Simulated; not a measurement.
Computed results, one entry a study.

## V (Im-3m, 1 atom in the cell): phonons and vibrational spectra

It takes space group Im-3m (No. 229, cubic). Conventional cell: a = 2.997 Å, b = 2.997 Å, c = 2.997 Å, α = 90.00°, β = 90.00°, γ = 90.00°. V has 8 V at 2.60 Å nearest.

```
method                                                  : DFT PBE, scalar-relativistic, plane waves, norm-conserving pseudopotentials
program                                                 : unnamed code
settings of one run                                     : cutoff 1142.88 eV, 20×20×20 k-mesh, 4×4×4 q-mesh, Methfessel-Paxton occupations, smearing width 0.2 eV, PAW set nc
cost                                                    : 3 runs, 5.8 min in all on 4 threads of Intel Xeon Platinum 8488C (Sapphire Rapids), shared host (the runs of this entry)
notes                                                   : This run has no spin polarisation, although V can carry a moment. The program’s warnings: vibrations at or below zero. With no gap, or one that is small against the smearing, the frequencies hang on the k mesh and the smearing, most of all near Kohn anomalies. The phonon runs are without spin polarisation, although the cell has an odd electron count. These are harmonic frequencies at zero temperature: anharmonic shifts, linewidths and thermal expansion are left out.
space group after relaxation (within 0.01 Å)            : Im-3m
volume per atom                                         : 13.5 Å³
electronic character                                    : no gap on this mesh
lowest mode on the q mesh (acoustic modes at Γ apart)   : 107 cm⁻¹
highest frequency on the path or at a solved wavevector : 260 cm⁻¹
imaginary modes on the 4×4×4 q mesh                     : none
```

No mode is imaginary at the 8 irreducible wavevectors solved, but between them the interpolated path dips to 17.5i cm⁻¹, so stability is not settled. The interpolated path dips to 17i cm⁻¹ between the solved wavevectors, which may come from the interpolation; a denser q mesh would tell.

[Logs are printed without paths, hosts, clocks, repeated set-up lines and the standing remarks that a program may print on its own settings, such as how far it seeks lower states.]

[Hosts, paths, dates, database ids (printed as entryN), source tags and the programs' standing remarks are cut or masked in the printed files.]
